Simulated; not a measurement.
# Phonon-limited resistivity of LuNi₂B₂C at 80 K: the departure from the linear law

LuNi₂B₂C is a superconductor and the non-magnetic relative of the magnetic borocarbides, whose phonon resistivity is often judged by its own. A common short cut reads the electron–phonon coupling from the ratio of resistivity to temperature, which presupposes at least that the resistivity is linear. How far below the linear law does it lie at 80 K? The first attempt below contains an error, which a check brings to light and which is then corrected.

## From the Boltzmann equation to a few modes

The conductivity along $x$ has the Drude form

$$\sigma=\varepsilon_0\omega_p^2\tau,\qquad \omega_p^2=\frac{e^2}{\varepsilon_0V}\sum v_x^2\,\delta(\varepsilon-E_F),$$

where the sum over states in the volume $V$ replaces $ne^2/m$. For $\tau$ we take the lowest-order variational solution of the linearised Boltzmann equation. Its trial function is a rigid shift of the Fermi surface, and the phonons stay in equilibrium. With $P_{kk'}$ the equilibrium rate of transitions from $k$ to $k'$,

$$\frac1\tau=\frac{\tfrac12\sum_{kk'}P_{kk'}(v_x-v_x')^2}{k_BT\,\sum_k v_x^2\,(-\partial f/\partial\varepsilon)}.$$

Velocities and matrix elements are now held at their Fermi-surface values over the range of a phonon energy. The electron energies can then be integrated out:

$$\int f(\varepsilon)\,[1-f(\varepsilon+\hbar\omega)]\,d\varepsilon=\hbar\omega\,(n+1),$$

with $n$ the Bose function. Absorption brings a further factor $n$, and emission contributes equally by detailed balance. Collecting the matrix elements and the loss of velocity in $\alpha^2F_{tr}(\omega)$ gives

$$\frac1\tau=\frac{4\pi k_BT}{\hbar}\int\frac{d\omega}{\omega}\,\alpha^2F_{tr}(\omega)\,x^2n(n+1),\qquad x=\frac{\hbar\omega}{k_BT}.$$

Finally, the spectrum is cut into bins, each replaced by one Einstein mode with coupling $\lambda_i=2\int\alpha^2F_{tr}\,d\omega/\omega$ taken over the bin:

$$\frac{\hbar}{\tau}=2\pi k_BT\,\lambda_{eff},\qquad \lambda_{eff}=\sum_i\lambda_i\,g_i,\qquad g_i=x_i^2\,n_i(n_i+1).$$

At high temperature every $g_i$ tends to 1 and $\lambda_{eff}$ to $\lambda_{tr}=\sum_i\lambda_i$. That limit, continued down to 80 K, is the linear law.

The material data are computed; the starting structure was taken from the Materials Project.

| quantity | symbol | value | unit | origin |
| --- | --- | --- | --- | --- |
| Drude plasma energy, root mean square of the axes | $\hbar\omega_p$ | 4.720 | eV | computed [1] |
| temperature | $T$ | 80 | K | chosen condition |
| share of the transport coupling from phonons between 0.0 and 32.8 meV | $\lambda_1$ | 0.644 | – | computed [1] |
| their root-mean-square energy | $\hbar\omega_1$ | 16.9 | meV | computed [1] |
| share of the transport coupling from phonons between 32.8 and 65.5 meV | $\lambda_2$ | 0.255 | – | computed [1] |
| their root-mean-square energy | $\hbar\omega_2$ | 54.7 | meV | computed [1] |
| share of the transport coupling from phonons between 98.3 and 131.0 meV | $\lambda_3$ | 0.0188 | – | computed [1] |
| their root-mean-square energy | $\hbar\omega_3$ | 106 | meV | computed [1] |
| share of the transport coupling from phonons between 131.0 and 163.8 meV | $\lambda_4$ | 0.00453 | – | computed [1] |
| their root-mean-square energy | $\hbar\omega_4$ | 162 | meV | computed [1] |
| meshes of the full calculation: k mesh of the density; phonon wavevectors solved; fine mesh of the Fermi-surface sums (the scattering mesh) | $\text{meshes}$ | 16×16×16; 4×4×4; 24×24×24 | – | computed [1] |
| mean resistivity at 300 K on a scattering mesh of half the divisions, relative to the full mesh (a gauge of the mesh error) | $\delta_{mesh}$ | −1.9 | % | computed [1] |

[1] Computed: unnamed code, DFT PBEsol, scalar-relativistic, plane waves, PAW.

Constants: $k_B$ = 8.6173×10⁻⁵ eV/K; $\varepsilon_0$ = 8.8542×10⁻¹² F/m; $\hbar$ = 6.5821×10⁻¹⁶ eV s.

## First attempt

The thermal energy is

$$k_BT=8.6173\times10^{-5}\ \text{eV/K}\times80\ \text{K}\times10^3\ \text{meV/eV}=6.894\ \text{meV}.$$

Written with a hyperbolic sine, the weight is $g_i=[x_i/\sinh x_i]^2$, and so

$$\begin{aligned}\lambda_{eff}={}&0.644\left[\frac{16.9/6.894}{\sinh(16.9/6.894)}\right]^2+0.255\left[\frac{54.7/6.894}{\sinh(54.7/6.894)}\right]^2\\&+0.0188\left[\frac{106/6.894}{\sinh(106/6.894)}\right]^2+0.00453\left[\frac{162/6.894}{\sinh(162/6.894)}\right]^2=0.117.\end{aligned}$$

The resistivity follows from $\rho=\hbar(\hbar/\tau)/[\varepsilon_0(\hbar\omega_p)^2]$, with $10^{-3}$ to turn meV into eV and $10^8$ to turn Ω m into µΩ cm:

$$\rho=\frac{6.5821\times10^{-16}\times2\pi\times6.894\times0.117\times10^{-3}}{8.8542\times10^{-12}\times4.720^2}\times10^8=1.69\ \text{µΩ cm}.$$

## The check at high temperature

The first departure from the linear law can be found from the Bose function alone. For small $x$, $n=1/x-1/2+x/12$, hence

$$x^2n(n+1)=1-\frac{x^2}{12}+\dots$$

The weight used above begins instead as $1-x^2/3$. It has the right limit, but its first correction is four times too large, as if every phonon had twice its energy.

The fault lies in the rewriting of the Bose factor. The correct identity is

$$n(n+1)=\frac{e^x}{(e^x-1)^2}=\frac{1}{4\sinh^2(x/2)},\qquad g_i=\left[\frac{x_i/2}{\sinh(x_i/2)}\right]^2.$$

This is the Einstein heat-capacity function, and its expansion passes the check.

## The corrected numbers

With $2k_BT=2\times6.894$ meV in each argument, the weights are

$$g_1=\left[\frac{16.9/(2\times6.894)}{\sinh(16.9/(2\times6.894))}\right]^2=\left(\frac{1.226}{1.557}\right)^2=0.620,$$

$$g_2=\left[\frac{54.7/(2\times6.894)}{\sinh(54.7/(2\times6.894))}\right]^2=\left(\frac{3.967}{26.41}\right)^2=0.0226,$$

$$g_3=\left[\frac{106/(2\times6.894)}{\sinh(106/(2\times6.894))}\right]^2=\left(\frac{7.688}{1091}\right)^2=4.97\times10^{-5},$$

$$g_4=\left[\frac{162/(2\times6.894)}{\sinh(162/(2\times6.894))}\right]^2=\left(\frac{11.75}{63340}\right)^2=3.44\times10^{-8}.$$

The effective coupling becomes

$$\begin{aligned}\lambda_{eff}={}&0.644\times0.620+0.255\times0.0226\\&+0.0188\times4.97\times10^{-5}+0.00453\times3.44\times10^{-8}=0.405,\end{aligned}$$

and the full coupling is

$$\lambda_{tr}=0.644+0.255+0.0188+0.00453=0.922.$$

The scattering rate and the resistivity follow:

$$\frac{\hbar}{\tau}=2\pi\times6.894\ \text{meV}\times0.405=17.54\ \text{meV},$$

$$\rho=\frac{6.5821\times10^{-16}\times17.54\times10^{-3}}{8.8542\times10^{-12}\times4.720^2}\times10^8=5.85\ \text{µΩ cm}.$$

The share of the linear law that is left is

$$\frac{\rho}{\rho_{lin}}=\frac{\lambda_{eff}}{\lambda_{tr}}=\frac{0.405}{0.922}=0.439.$$

| step | symbol | value | unit |
| --- | --- | --- | --- |
| thermal energy | $k_BT$ | 6.894 | meV |
| thermal weight of bin 1 | $g_1$ | 0.620 | – |
| thermal weight of bin 2 | $g_2$ | 0.0226 | – |
| thermal weight of bin 3 | $g_3$ | 4.97×10⁻⁵ | – |
| thermal weight of bin 4 | $g_4$ | 3.44×10⁻⁸ | – |
| effective coupling at this temperature | $\lambda_{eff}$ | 0.405 | – |
| full transport coupling | $\lambda_{tr}$ | 0.922 | – |
| scattering rate | $\hbar/\tau$ | 17.54 | meV |
| resistivity | $\rho$ | 5.85 | µΩ cm |
| share of the linear law that is left | $\rho/\rho_{lin}$ | 0.439 | – |

In this model the resistivity at 80 K lies about 56 % below the linear law. A coupling read from $\rho/T$ at this temperature would be less than half the true one.

## Against the full solution

The reference is another calculation, not a measurement: the iterative solution of the linearised Boltzmann equation on the same computed data.

| quantity | by hand | reference | unit | hand value less reference |
| --- | --- | --- | --- | --- |
| resistivity at 80 K (mean of the axes) | 5.85 | 5.14 (a) | µΩ cm | +0.710 (+13.8 %) |

(a) Full calculation, as in [1].

The estimate is too high, as expected of a variational solution that bounds the resistivity from above. Two other simplifications act the other way:

- **Binning.** Since $\sinh y/y=\prod_m(1+y^2/m^2\pi^2)$, the weight is a product of falling, convex functions of $\omega^2$, and is itself convex. Spreading a bin's coupling about the same mean square energy therefore raises its mean weight. A single mode therefore gives too little scattering.
- **Averaging the axes.** For a common scattering rate, one mean $\omega_p^2$ gives less than the mean of the three resistivities.

Neither can explain the excess. The full calculation shows its cause: with the whole spectrum kept, the lowest-order solution lies roughly 24 % above the full one. The rigid shift thus makes the estimate too high, and the simplifications of the hand calculation take back about 8 %. Mesh errors are partly shared by the two results. Halving the scattering mesh changes the mean resistivity at 300 K by only −1.9 %, but the run's stricter test does not pass the resistivity: it finds changes of about 8 % at 80 K, and only somewhat smaller ones near room temperature. Even the second figure of either value is therefore uncertain.

## What the miss says about LuNi₂B₂C

In the hand calculation the fall below the linear law has two nearly equal parts. Of the coupling lost, roughly 0.27 belongs to the modes above 32.8 meV, where the light boron and carbon atoms are prominent and which are almost frozen out. Roughly 0.24 is lost by the softer modes, which are only partly quantum-limited at 80 K yet supply nearly all the remaining resistance. A few Einstein modes show this division, though the single soft mode overstates its loss somewhat.

What they do not capture is how the electrons share the current. In the full calculation the coupling of the electron states at the Fermi level is very uneven, differing about threefold between weakly and strongly coupled states. Weakly scattered electrons can then carry more than a rigid shift allows, and this lowers the resistivity. The inelasticity of the scattering also counts at 80 K, and the total resistivities do not separate the two effects. The size of the fall depends on which solution is set against the linear law. With the whole spectrum kept, the lowest-order solution lies about 52 % below it, so the few modes, at 56 %, slightly overstate the fall of that solution. The full solution lies lower still: its share of the same law is 0.439 × 5.14 / 5.85 = 0.386, which is about 61 % below. Not all of this gap comes from phonons freezing out, because the full solution stays clearly below this law even far above room temperature. There too, a coupling read from $\rho/T$ with the lowest-order formula would come out too small.

For a real crystal the soft modes are the weak point. One phonon branch is known to soften on cooling near a nesting wavevector. Harmonic phonons computed once, with an electronic smearing of 0.2 eV, cannot follow that change with temperature and may blur a narrow dip, in the very energy range that governs the resistivity at 80 K. Impurity scattering, absent from both calculations, would add to a measured value and must be subtracted before the two are compared.

Measured cost of this study's runs, whether or not they are used above (PBEsol, LuNi2B2C, 6 atoms, cutoff 420 eV), all on 1 × NVIDIA GB200 (shared by up to 2 runs) with 16 threads of Arm Neoverse V2, shared host:

| run | k-mesh | q-mesh | dense mesh | wall time |
| --- | --- | --- | --- | --- |
| cell relaxation | 10×10×10 | – | – | 18 s |
| cell relaxation | 12×12×12 | – | – | 12 s |
| DFPT phonons and electron-phonon coupling | 16×16×16 | 4×4×4 | 24×24×24 | 9.8 min |
